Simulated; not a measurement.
# The PbSe/KCl superlattice along [001]: levels across the interface, part 2 of 2

Aim: core levels and layer-resolved states across the PbSe/KCl superlattice along [001]. Spin–orbit coupling is left out of the bands unless a step names it.

DFT, LDA, plane-wave PAW, default files, scalar-relativistic.

So far: The starting structure; Bands by layer.

## Step 2: Bands by layer (continued)

Sums over each group's atoms; a table of it gives point samples, which can step over narrow peaks. DOS of the group against E, zero at the valence-band maximum; 7 of 20 lines; values in states/eV:

```tsv
E (eV)	other atoms: Cl 3p	other atoms: Se 4p	other atoms: K 3p	other atoms: Pb 6s	KCl middle: Cl 3p	other atoms: Se 4s	other atoms: Pb 6p
-18	0	0	0	0	0	0	0
-16	0	7.0e-4	0	2.1e-5	0	2.0e-4	2.3e-4
-14	0	0	0	0	0	0	0
-12	0.00102	0.0215	0.200	0.218	4.2e-4	3.64	0.534
-10	0	0	0	0	0	0	0
-8	0.0540	0.901	0	4.05	4.1e-5	0.157	0.0450
-6	0	6.7e-5	0	9.3e-4	0	3.6e-4	0
-4	0.275	0.892	0	0.0338	0.00748	0.00689	0.773
-2	0.718	5.69	0	0.267	0.0315	0.0758	1.64
0	0.0174	0.705	0	0.178	2.2e-4	0.0136	0.0972
2	0.0583	0.320	0	0.0296	0.00136	0.287	3.00
4	0.0899	0.755	0	0.0387	0.0272	0.0311	2.31
```

Simulated valence spectra by photon energy, shown to 13 eV, since a deeper line would dwarf them at some energies; the 100 % can be that line's tail at the edge; this run's widths, added to any smearing of the DOS itself: Gaussian 0.6 eV, Lorentzian 0.2 eV plus 0.08 an eV of depth. Table of intensity by binding energy, zero at the valence-band maximum; values in % of the maximum within 13 eV:

```tsv
binding energy (eV)	21.2 eV	40.8 eV	150 eV	1486.7 eV	5414.7 eV
-1	1.40	3.28	1.27	2.51	3.35
0	9.77	9.32	4.61	13.3	18.0
1	27.6	22.2	12.0	33.9	42.6
2	42.3	29.0	26.1	41.0	47.4
3	97.3	44.9	90.3	60.0	46.5
4	21.4	15.7	18.3	17.6	19.2
5	3.71	7.75	4.12	5.99	8.39
6	1.94	8.22	3.10	6.65	11.9
7	3.23	11.2	4.78	14.5	32.8
8	4.65	14.6	6.17	20.1	46.3
9	1.22	15.5	4.96	11.4	19.7
10	0.502	20.9	7.50	14.1	21.2
11	-	33.2	17.0	28.5	42.7
12	-	62.3	53.1	68.5	91.5
```

Maxima picked by a test of local sharpness, so broad peaks and shoulders can be missing; peaks within 0.45 eV of a curve's cut are left out. Valence peaks, by row:

```tsv
photon energy (eV)	binding energy (eV)	height (% of the maximum within 13 eV)	main shell	its share (%)
21.2	7.739	5.108	Se 4p	50.88
21.2	2.889	100	Cl 3p	84.51
40.8	16.29	1124	Pb 5d	99.69
40.8	2.889	46.05	Cl 3p	62.72
150	28.99	13.64	K 3s	96.75
150	16.29	58.24	Pb 5d	88.14
150	12.84	100	K 3p	88.89
150	7.739	6.418	Pb 6s	30.1
150	2.889	92.3	Cl 3p	93.87
1487	28.99	28.64	K 3s	93.81
1487	16.29	405.1	Pb 5d	97.86
1487	12.84	100	K 3p	59.67
1487	7.739	21.52	Pb 6s	49.63
1487	2.839	62.05	Cl 3p	64.97
5415	28.99	42.5	K 3s	93.57
5415	16.29	649.3	Pb 5d	98.39
5415	12.64	100	Se 4s	30.23
5415	7.689	50.89	Pb 6s	69.54
5415	2.689	48.89	Se 4p	34.93
```

The planar mean, electrostatic potential oscillates, so the rows of the table below give means over windows of 2.97 Å about each position, cut where the curve ends. Its maxima inside the range that stand out by 2 % of the span (Å: eV): 1.4: 3.01, 4.5: 3.56, 7.4: 3.04, 10.5: 3.81, 13.5: 3.52, 16.6: 3.59, 19.6: 3.53, 22.6: 3.80. Its minima: 2.8: -8.15, 5.9: -8.14, 8.9: -8.09, 12.0: -7.82, 15.1: -7.82, 18.1: -7.88, 21.1: -7.77.

From the valence-band maximum. Planar mean, electrostatic potential against z; means over each step:

```tsv
z (Å)	planar mean, electrostatic potential (eV)
1.49	-2.94
4.46	-1.89
7.42	-2.94
10.39	-0.947
13.36	-0.861
16.33	-0.879
19.30	-0.887
22.27	-0.916
```

Shapes are the site's partial DOS without matrix elements, which overweights lines from ligand s bands. Intensity against emission energy less the core level's binding energy, zero at the valence-band maximum; read off at these points; 7 of 10 lines; values in % of the unpolarised maximum:

```tsv
emission energy less the core level's binding energy (eV)	Se K-beta valence	Se K-beta valence, E along x	Se K-beta valence, E along y	Se K-beta valence, E along z	Se L3-N1	Cl K-beta	Cl K-beta, E along x
-29.0	0.351	0.336	0.336	0.381	0.413	0.0675	0.0677
-28.0	0.381	0.367	0.367	0.409	0.469	0.0630	0.0631
-27.0	0.411	0.400	0.400	0.433	0.534	0.0591	0.0592
-26.0	0.446	0.436	0.436	0.465	0.612	0.0599	0.0599
-25.0	0.488	0.479	0.479	0.506	0.711	0.0634	0.0634
-24.0	0.537	0.528	0.528	0.556	0.835	0.0686	0.0686
-23.0	0.597	0.587	0.587	0.616	0.997	0.0753	0.0751
-22.0	0.668	0.657	0.657	0.691	1.21	0.0835	0.0832
-21.0	0.758	0.744	0.744	0.784	1.51	0.0935	0.0931
-20.0	0.873	0.856	0.856	0.906	1.93	0.106	0.105
-19.0	1.03	1.01	1.01	1.07	2.58	0.122	0.121
-18.0	1.26	1.22	1.22	1.32	3.68	0.143	0.141
-17.0	1.56	1.51	1.51	1.65	5.70	0.174	0.168
-16.0	1.81	1.75	1.75	1.92	8.34	0.216	0.210
-15.0	1.98	1.91	1.91	2.12	12.8	0.289	0.284
-14.0	2.27	2.17	2.17	2.48	25.8	0.462	0.457
-13.0	2.77	2.63	2.63	3.06	60.9	0.825	0.825
-12.0	3.40	3.26	3.26	3.68	99.7	0.645	0.641
-11.0	4.29	4.18	4.18	4.52	59.7	0.546	0.536
-10.0	5.98	5.87	5.87	6.20	24.5	0.632	0.612
-9.0	9.22	9.07	9.07	9.54	14.0	0.857	0.795
-8.0	13.4	13.2	13.2	13.9	14.0	1.33	1.12
-7.0	14.9	14.7	14.7	15.3	13.3	1.91	1.74
-6.0	16.9	16.8	16.8	17.1	7.06	3.16	3.08
-5.0	25.3	25.4	25.4	25.1	3.97	7.18	7.01
-4.0	44.3	44.7	44.7	43.7	3.35	29.3	28.0
-3.0	72.1	73.0	73.0	70.5	3.87	98.8	103
-2.0	96.5	96.1	96.1	97.5	4.05	33.2	33.4
-1.6	99.9	98.7	98.7	102	3.81	17.7	17.1
-1.5	99.9	98.5	98.5	103	3.71	15.4	14.7
-1.0	94.5	92.6	92.6	98.4	3.22	8.73	7.98
0.0	61.7	60.7	60.7	63.8	2.00	3.57	3.36
1.0	30.6	30.2	30.2	31.3	1.09	1.84	1.82
```

Window up to 5.4 eV. Shell moments, by row:

```tsv
element	shell	occupied states an atom	centre of occupied part (eV)	rms width of occupied part (eV)	centre up to the window's top (eV)	rms width up to the window's top (eV)
Pb	6s	1.941	-6.896	2.79	-6.643	3.177
Pb	6p	1.635	-3.951	3.701	1.228	4.021
Pb	5d	9.997	-16.27	0.6732	-16.27	0.7387
Se	4s	1.824	-11.47	2.132	-10.34	4.306
Se	4p	4.578	-2.244	2.092	-0.988	3.143
K	3s	1.985	-29.13	0.08268	-29.13	0.08268
K	4s	0.2838	-8.893	6.659	0.7564	7.043
K	3p	5.934	-12.87	0.3481	-12.87	0.3481
K	4p*	0.1681	-2.687	1.442	4.217	1.955
Cl	3s	1.902	-14.39	1.079	-13.66	3.757
Cl	3p	5.747	-3.054	1.196	-2.901	1.578
```

Shapes are the site's partial DOS without matrix elements, which overweights lines from ligand s bands. Emission peaks, by row:

```tsv
line	energy (eV)	height (%)
Se K-beta valence	-1.539	100
Se K-beta valence, E along x	-1.589	98.73
Se K-beta valence, E along y	-1.589	98.73
Se K-beta valence, E along z	-1.439	102.8
Se L3-N1	-11.94	100
Se L3-N1	-7.539	14.89
Cl K-beta	-2.939	100
Cl K-beta, E along x	-2.889	104.9
Cl K-beta, E along y	-2.889	104.9
Cl K-beta, E along z	-2.989	90.88
Cl L2,3	-14.64	100
```

Broadened DOS, unweighted empty DOS against E, zero at the valence-band maximum; read off at these points:

```tsv
E (eV)	broadened DOS, unweighted empty DOS (states/eV/cell)
-0.96	0
-0.76	0
-0.56	0
-0.36	0
-0.16	0
0.04	1.9e-4
0.24	0.00245
0.44	0.0180
0.64	0.0824
0.84	0.258
1.04	0.635
1.24	1.33
1.44	2.34
1.64	3.45
1.84	4.27
2.04	4.69
2.24	5.02
2.44	5.54
2.64	5.93
2.84	5.91
3.04	5.89
3.24	6.25
3.44	6.69
3.64	7.06
3.84	7.97
4.04	9.68
4.24	11.5
4.44	12.8
4.64	13.5
4.84	13.8
```

The spectra weight each projected shell by its atomic cross section (Dirac–Hartree–Slater) and angular factor, for unpolarised light with the analyser at 60° from the beam. Broadening, on top of any smearing of the DOS itself: a Gaussian of 0.6 eV and a Lorentzian of 0.2 eV plus 0.08 times the binding energy (full widths), Fermi edge at 20 K. Curves are cut 10 eV under the photon energy, above any shell that the free atom's threshold puts out of reach, or at the lower edge of the window: 10.7 eV at 21.2 eV, 28.1 eV at 40.8 eV, 29.5 eV at 150 eV, 29.5 eV at 1486.7 eV and 29.5 eV at 5414.7 eV. A star in tables and legends marks shells that hold the states left over by the projection (0.3 % of the filled ones), a stand-in for orbitals that the files don't project on. Dipole terms alone, which is rough above 3 keV; no background, satellites or final-state effects.

Share of each shell in the spectrum's area (%), by photon energy:

```tsv
shell	21.2 eV	40.8 eV	150 eV	1486.7 eV	5414.7 eV
Pb 6s	2.0	0.1	0.8	1.8	4.0
Pb 6p	5.2	0.6	0.4	0.9	1.8
Pb 5d	0.0	92.8	22.5	66.2	72.3
Se 4s	0.0	0.3	3.2	3.7	5.5
Se 4p	34.8	1.5	4.1	5.9	4.1
K 3s	0.0	0.0	5.4	4.2	4.2
K 3p	0.0	2.4	34.5	8.8	2.8
Cl 3s	0.0	0.8	6.6	4.5	4.1
Cl 3p	57.9	1.4	22.3	4.0	1.1
```

Cross sections used, in Mb an electron:

```tsv
shell	21.2 eV	40.8 eV	150 eV	1486.7 eV	5414.7 eV
Pb 6s	0.31	0.029	0.010	4.9e-4	5.5e-5
Pb 6p	0.99	0.16	0.0060	2.8e-4	3.0e-5
Pb 5d	-	4.5	0.051	0.0037	2.0e-4
Se 4s	-	0.075	0.040	0.0011	8.1e-5
Se 4p	2.0	0.14	0.021	6.9e-4	2.4e-5
K 3s	-	-	0.11	0.0019	9.8e-5
K 3p	-	0.19	0.13	8.2e-4	1.4e-5
Cl 3s	-	0.19	0.079	0.0012	5.8e-5
Cl 3p	2.7	0.12	0.088	3.8e-4	5.6e-6
```

Regions along c: PbSe middle from 1.5 to 4.4 Å, KCl middle from 13.5 to 16.5 Å.

States with weight above 0.08 nearest the zero at M of the zone, within the window kept, -7.3 to 6.2 eV (levels that the program groups as degenerate share a row):

```tsv
E (eV)	weight, total	weight, PbSe middle	weight, KCl middle
-3.07	2.00	0.14	0.20
-2.85	1.00	0.01	0.81
-2.85	1.00	0.00	0.02
-2.82	2.00	0.23	0.64
-2.79	2.00	0.03	0.08
-2.62	2.00	0.29	0.14
-2.12	1.00	0.28	0.00
-2.12	1.00	0.16	0.01
-0.85	1.00	0.32	0.00
-0.85	1.00	0.08	0.00
```

States with weight above 0.08 nearest the zero at Γ of the zone, within the window kept, -7.3 to 6.2 eV (levels that the program groups as degenerate share a row):

```tsv
E (eV)	weight, total	weight, PbSe middle	weight, KCl middle
-2.67	2.00	0.03	0.13
-2.54	2.00	0.22	0.18
-2.52	2.00	0.01	0.70
-2.31	2.00	0.35	0.02
-1.89	1.00	0.08	0.04
-1.70	2.00	0.28	0.00
-1.40	2.00	0.59	0.00
-0.99	1.00	0.34	0.00
-0.55	1.00	0.18	0.00
2.21	1.00	0.14	0.07
```

The largest force component on a free atom is 0.010 eV/Å, so the atoms are at rest for these settings too.

## Step 3: An end member: PbSe

System of this step: PbSe. The structure is tetragonal, space group I4/mmm (No. 139). The conventional cell has a = 4.389 Å, b = 4.389 Å, c = 6.268 Å, α = 90.00°, β = 90.00°, γ = 90.00°. Pb has 6 Se at 3.10 to 3.13 Å nearest. Nearest to Se lie 6 Pb at 3.10 to 3.13 Å. Farther neighbours and most contacts between anions are not listed.

The pure end member fixes one end of the scale.

Input file input.yaml:

```yaml
crystal:
  lattice:
    - [4.3890966436, 0.0, 0.0]
    - [0.0, 4.3890966436, 0.0]
    - [0.0, 0.0, 6.2677233989]
  atoms:
    - { symbol: Pb, position: [0.0, 0.0, 0.0] }
    - { symbol: Se, position: [0.5, 0.5, 0.0] }
    - { symbol: Pb, position: [0.5, 0.5, 0.5] }
    - { symbol: Se, position: [0.0, 0.0, 0.5] }
kpoints:
  mp_grid: { grid: [8, 8, 6] }
scf:
  occupations: { method: fermi_dirac, width: 0.02 }
  n_extra_bands: 8
hamiltonian:
  xc: lda
  pseudopotentials: { kind: paw }
output:
  forces: true
  stress: true
  write_potential: true
  volumetric_format: []
  dos:
    projected: true
    de: 0.05
    e_range: [-30, 12]
    nscf_kmesh: { grid: [10, 10, 8] }
```

Started as:

```sh
$ dft run input.yaml --threads 3 --pin off --max-ram 8192MiB --backend cpu --events-out ev --progress --plain --runs-dir out
```

Numbers of over 12 decimals in the logs are rounded to 6 here.

The program printed:

```text
[...]
Crystal: 4 atoms, lattice volume = 120.742 Å³
Basis set: ecut = 420 eV, 2389 PW (Γ)
Bands: 38, of which v1, the nominal top of the filled ones, is band 30 counted from 1 (29 counted from 0)
Symmetry: 32 space group operations
[...]
k-points: 60 of 384
[...]
SCF iter   1: F=—  HF=-33973.165501 eV  |F-HF|=—  |Δ(HF+E_count)|=         —  Δρ=4.02e-3  dr2=1.54e-2  ethr=1.77e-3  ⟨swp⟩=8.1  Hψ=9813  notcnv=0  defer=3
[...]
SCF iter   7: F=-33973.157434 eV  HF=-33973.157434 eV  |F-HF|=1.12e-8  |Δ(HF+E_count)|=   4.19e-8  Δρ=3.48e-6  dr2=1.07e-8  ethr=1.67e-10  ⟨swp⟩=12.4  Hψ=16863  notcnv=0
SCF 1 converged in 7 iterations: F = -33973.157434 eV  dr2 = 1.07e-8
[...]
NSCF: frozen V_eff on 105 k-points
SCF converged after 7 iterations
Free energy (F): -33973.157434 eV
[...]
Internal energy: -33973.157432 eV  (E = F + TS)
E sigma→0 (E₀):  -33973.157433 eV
Entropy (-TS):   -0.000002 eV (-0.000 meV/atom)
Fermi energy:    7.979508 eV
[...]
--- Stress (GPa, compression-positive) ---
       -4.040328      -0.000000       0.000000
        0.000000      -4.040328       0.000000
        0.000000       0.000000      -4.870672
  P = ⅓ Tr σ = -4.3171 GPa (-43.171 kbar)
--- Band table (eV; the first three rows and the last of 60) ---
  k-point 0: bands = [... 26 lower, 4.9568, 6.2042, 6.2042, 6.2882, 11.7348, 12.2079, 12.4178, 12.4178, ... 4 higher]
  k-point 1: bands = [... 26 lower, 5.0301, 6.1088, 6.1088, 6.6175, 11.1383, 11.8261, 12.3488, 12.3488, ... 4 higher]
  k-point 2: bands = [... 26 lower, 5.2369, 5.8578, 5.8578, 7.1167, 9.7674, 11.5421, 12.0997, 12.3289, ... 4 higher]
  k-point 59: bands = [... 26 lower, 3.9707, 3.9707, 7.1450, 7.1450, 9.6494, 9.6494, 12.7346, 12.7346, ... 4 higher]
```

Elapsed: 17 s, on 3 threads of Intel Xeon at 2.80GHz (Skylake/Cascade Lake), shared host; peak memory 0.54 GiB; 44 s of CPU time.

This step gave:

* free energy: -33973.1574 eV
* Fermi energy: 7.980 eV
* symmetry operations: 32
* pressure: -4.317 GPa
* gap on the k-mesh: 0.3334 eV
* share of occupied states in no projected shell: 0.0023 of the occupied states in the window

The DOS has structure finer than the step of the table below, so its rows give means over 1 eV, whole bins alone (the curve runs from -18.2 to 4.34 eV). Peaks (eV: height): total -16.6: 141; Se 4p -8.1: 0.855, -1.7: 3.58, -0.7: 3.57, 4.2: 1.40; Pb 6s -8.1: 4.35, -0.7: 0.603; Se 4s -12.0: 7.62; Pb 6p -12.2: 0.823, -2.9: 1.21, 2.2: 2.40, 4.2: 3.18.

The DOS by E, zero at the valence-band maximum; means over each step; values in states/eV/cell:

```tsv
E (eV)	total	Se 4p	Pb 6s	Se 4s	Pb 6p	Pb 5d
-17	17.1	0.0304	6.4e-4	0.0396	0.00679	17.0
-16	2.94	0.00251	5.2e-5	1.9e-4	6.5e-4	2.93
-15	0	0	0	0	0	0
-14	0	0	0	0	0	0
-13	0.781	0.00790	0.108	0.572	0.0913	0.00191
-12	3.22	0.00963	0.0968	2.71	0.361	0.0417
-11	0	0	0	0	0	0
-10	0	0	0	0	0	0
-9	0.0357	0.00815	0.0270	3.1e-4	1.6e-4	0
-8	3.44	0.511	2.73	0.165	0.0316	0.00289
-7	0.520	0.0487	0.378	0.0914	0.00149	2.7e-4
-6	0.00113	2.1e-5	8.2e-4	2.9e-4	0	0
-5	0.00377	0.00198	1.9e-5	0	0.00174	0
-4	1.10	0.614	0.0187	0.00550	0.453	0.00147
-3	3.05	1.95	0.0566	0.0254	0.995	0.00585
-2	4.11	3.02	0.115	0.0375	0.903	0.0110
-1	3.48	2.69	0.327	0.0252	0.390	0.0108
0	0.259	0.184	0.0431	0.00292	0.0248	5.6e-4
1	0.867	0.0997	0.0132	0.0946	0.634	4.7e-4
2	2.63	0.324	0.0296	0.147	2.06	0.00133
3	2.71	0.544	0.0255	0.0474	1.97	0.00145
```

From the valence-band maximum. Table of planar mean, electrostatic potential by z:

```tsv
z (Å)	planar mean, electrostatic potential (eV)
0.00	-8.37
0.14	-8.27
0.28	-7.90
0.56	-5.83
0.70	-3.84
0.84	-1.43
0.97	0.714
1.11	2.05
1.39	3.19
1.53	3.37
1.67	3.31
1.81	3.01
1.95	2.46
2.09	1.48
2.37	-2.65
2.51	-4.91
2.65	-6.57
2.79	-7.58
2.92	-8.13
3.20	-8.35
3.34	-8.13
3.48	-7.58
3.62	-6.57
3.76	-4.91
4.04	-0.273
4.18	1.48
4.32	2.46
4.46	3.01
4.60	3.31
4.74	3.37
5.01	2.77
5.15	2.05
5.29	0.714
5.43	-1.43
5.57	-3.84
5.85	-7.15
5.99	-7.90
6.13	-8.27
```

Recipe: projected DOS times atomic cross section and asymmetry factor (unpolarised light, 60° from the beam), occupied states only, Fermi edge at 20 K, a Lorentzian width of 0.2 eV growing by 0.03 eV per eV of binding energy, and a resolution of 0.45 eV. Curves are cut 10 eV under the photon energy, above any shell that the free atom's threshold puts out of reach, or at the lower edge of the window: 11 eV at 21.2 eV, 18.2 eV at 150 eV, 18.2 eV at 1486.7 eV and 18.2 eV at 5950 eV. Matrix elements of the solid and inelastic losses aren't modelled, nor non-dipole terms, which matter above 3 keV.

Share of each shell in the spectrum's area (%), by photon energy:

```tsv
shell	21.2 eV	150 eV	1486.7 eV	5950 eV
Pb 6s	4.9	2.7	2.3	4.9
Pb 6p	12.5	1.3	1.1	2.2
Pb 5d	0.0	72.5	84.5	81.8
Se 4s	0.0	10.5	4.8	6.6
Se 4p	82.6	13.1	7.4	4.4
```

Cross sections used, in Mb an electron:

```tsv
shell	21.2 eV	150 eV	1486.7 eV	5950 eV
Pb 6s	0.31	0.010	4.9e-4	4.6e-5
Pb 6p	0.99	0.0060	2.8e-4	2.4e-5
Pb 5d	-	0.051	0.0037	1.5e-4
Se 4s	-	0.040	0.0011	6.6e-5
Se 4p	2.0	0.021	6.9e-4	1.9e-5
```

## Step 4: An end member: KCl

System of this step: KCl. It takes space group I4/mmm (No. 139, tetragonal). The conventional cell has a = 4.389 Å, b = 4.389 Å, c = 6.075 Å, α = 90.00°, β = 90.00°, γ = 90.00°. Nearest to K lie 6 Cl at 3.04 to 3.10 Å. Nearest to Cl lie 6 K at 3.04 to 3.10 Å. Farther neighbours and most contacts between anions are not listed.

The pure end member fixes one end of the scale.

input.yaml, the sections that differ from step 3:

```yaml
crystal:
  lattice:
    - [4.3890966436, 0.0, 0.0]
    - [0.0, 4.3890966436, 0.0]
    - [0.0, 0.0, 6.0746844755]
  atoms:
    - { symbol: K, position: [0.0, 0.0, 0.0] }
    - { symbol: Cl, position: [0.5, 0.5, 0.0] }
    - { symbol: K, position: [0.5, 0.5, 0.5] }
    - { symbol: Cl, position: [0.0, 0.0, 0.5] }
# kpoints, scf, hamiltonian, output: as in step 3
```

The program printed:

```text
[...]
Crystal: 4 atoms, lattice volume = 117.024 Å³
Basis set: ecut = 420 eV, 2317 PW (Γ)
Bands: 24, of which v1, the nominal top of the filled ones, is band 16 counted from 1 (15 counted from 0)
Symmetry: 32 space group operations
[...]
k-points: 60 of 384
[...]
SCF iter   1: F=—  HF=-5088.582517 eV  |F-HF|=—  |Δ(HF+E_count)|=         —  Δρ=6.43e-3  dr2=4.74e-2  ethr=1.77e-3  ⟨swp⟩=7.3  Hψ=7705  notcnv=0  defer=2
[...]
SCF iter   6: F=-5088.564357 eV  HF=-5088.564357 eV  |F-HF|=5.72e-9  |Δ(HF+E_count)|=   2.88e-7  Δρ=5.74e-6  dr2=4.64e-8  ethr=3.13e-10  ⟨swp⟩=10.7  Hψ=10548  notcnv=0
SCF 1 converged in 6 iterations: F = -5088.564357 eV  dr2 = 4.64e-8
[...]
SCF converged after 6 iterations
Free energy (F): -5088.564357 eV
[...]
Internal energy: -5088.564357 eV  (E = F + TS)
E sigma→0 (E₀):  -5088.564357 eV
Fermi energy:    3.524244 eV
[...]
--- Stress (GPa, compression-positive) ---
       -1.207056       0.000000       0.000000
        0.000000      -1.207056       0.000000
        0.000000       0.000000      -0.266541
  P = ⅓ Tr σ = -0.8936 GPa (-8.936 kbar)
--- Band table (eV; the first three rows and the last of 60) ---
  k-point 0: bands = [... 12 lower, 0.7573, 1.0182, 1.0182, 1.0407, 5.9802, 7.1011, 9.0725, 9.0725, ... 4 higher]
  k-point 1: bands = [... 12 lower, 0.7683, 0.8636, 0.9930, 0.9930, 6.2223, 7.1941, 8.9525, 8.9758, ... 4 higher]
  k-point 2: bands = [... 12 lower, 0.8024, 0.8024, 0.9308, 0.9308, 6.7964, 7.4679, 8.2532, 8.4475, ... 4 higher]
  k-point 59: bands = [... 12 lower, 0.4794, 0.4794, 0.4794, 0.4794, 8.8453, 8.8453, 8.8453, 8.8453, ... 4 higher]
```

Run time: 13 s. Hardware: 3 threads; peak memory 0.45 GiB.

Numbers from this step:

```yaml
free_energy: -5088.5644 eV
fermi_energy: 3.524 eV
pressure: -0.8936 GPa
gap_on_the_k_mesh: 4.939 eV
share_of_occupied_states_in_no_projected_shell: 0.004 of the occupied states in the window
```

This run's widths, added to any smearing of the DOS itself: Gaussian 0.3 eV, Lorentzian 0.05 eV plus 0.03 an eV of depth. Intensity against binding energy, zero at the valence-band maximum; values in % of the maximum within 13 eV:

```tsv
binding energy (eV)	21.2 eV	60 eV	1486.7 eV	2984.3 eV	5414.7 eV
0	18.1	18.1	9.14	7.63	3.96
2	0.404	0.487	0.325	0.331	0.226
4	0.0616	0.188	0.218	0.263	0.209
6	0.0243	0.265	0.370	0.443	0.347
8	0.0129	0.710	1.06	1.19	0.871
10	-	22.7	35.2	35.7	23.1
12	-	32.6	40.3	68.7	68.4
14	-	1.12	1.47	2.28	2.15
16	-	0.343	0.480	0.727	0.680
18	-	0.221	0.330	0.528	0.513
20	-	0.225	0.357	0.613	0.621
22	-	0.347	0.577	1.04	1.09
24	-	0.913	1.55	2.88	3.04
26	-	9.84	16.9	31.6	33.5
```

From the valence-band maximum. Table of planar mean, electrostatic potential by z:

```tsv
z (Å)	planar mean, electrostatic potential (eV)
0.00	-5.45
0.27	-4.06
0.54	-0.394
0.81	3.47
1.08	5.30
1.35	5.92
1.75	5.83
2.02	5.00
2.29	2.66
2.56	-1.45
2.83	-4.65
3.10	-5.36
3.37	-3.31
3.64	0.678
3.91	4.12
4.18	5.52
4.59	6.01
4.86	5.70
5.13	4.62
5.40	1.72
5.67	-2.43
5.94	-5.09
```

The spectra weight each projected shell by its atomic cross section (Dirac–Hartree–Slater) and angular factor, for linear light with the analyser at 0° from the polarisation. Broadening, on top of any smearing of the DOS itself: a Gaussian of 0.3 eV and a Lorentzian of 0.05 eV plus 0.03 times the binding energy (full widths), Fermi edge at 300 K. Curves are cut 10 eV under the photon energy, above any shell that the free atom's threshold puts out of reach, or at the lower edge of the window: 9.4 eV at 21.2 eV, 27.5 eV at 60 eV, 27.5 eV at 1486.7 eV, 27.5 eV at 2984.3 eV and 27.5 eV at 5414.7 eV. Dipole terms alone, which is rough above 3 keV; no background, satellites or final-state effects.

How the area divides among the shells (%):

```tsv
shell	21.2 eV	60 eV	1486.7 eV	2984.3 eV	5414.7 eV
K 3s	0.0	20.2	29.7	40.5	48.5
K 3p	0.0	24.2	33.7	22.1	13.5
Cl 3s	0.0	21.0	21.7	28.2	32.5
Cl 3p	99.9	34.2	14.7	8.8	5.1
```

## Step 5: What came out

```json
{"valence top of KCl above that of PbSe": "-2.60 eV (mean potential over one period in the middle of each side, tied to the strained bulks)", "gaps of the strained bulks": "PbSe 0.33 eV, KCl 4.94 eV"}
```

The valence top of KCl above that of PbSe comes to -2.60 eV. Step by step: the mean potential in the middle of the PbSe side and of the KCl side, each less its bulk's mean potential counted from that bulk's valence top, puts the two valence tops at +0.16 and -2.44 eV on the superlattice's scale. A full set of core levels wasn't obtained in this session. At 21.2 eV the valence spectrum has its highest listed peak within 10.2 eV at 2.9 eV (Cl 3p). At 1486.7 eV the valence spectrum has its highest listed peaks within 13 eV at 2.8 eV (Cl 3p) and 12.8 eV (K 3p), and the deeper Pb 5d line at 16.3 eV is higher still (without the spin–orbit splitting that a measurement shows). The shell named is the one with most of the intensity, cross sections included, not always the one with most states there. Semilocal functionals put filled localised shells such as Pb 5d too near the top of the filled states. Spin–orbit coupling is left out, which matters for the heavy atoms here. The offset carries the semilocal error of both valence tops and lacks spin–orbit coupling, and each side is only a few planes thick. Semilocal gaps are too small as a rule, though leaving out spin–orbit coupling widens those of lead and tin salts.

[Logs are printed without paths, hosts, clocks, repeated set-up lines and the standing remarks that a program may print on its own settings, such as how far it seeks lower states.]

[Hosts, paths, dates, database ids (printed as entryN), source tags and the programs' standing remarks are cut or masked in the printed files.]

[Maps of the electrostatic potential energy from the program leave out the sawtooth potential of an applied field or a dipole correction, so their vacuum need not be flat; work functions include it.]
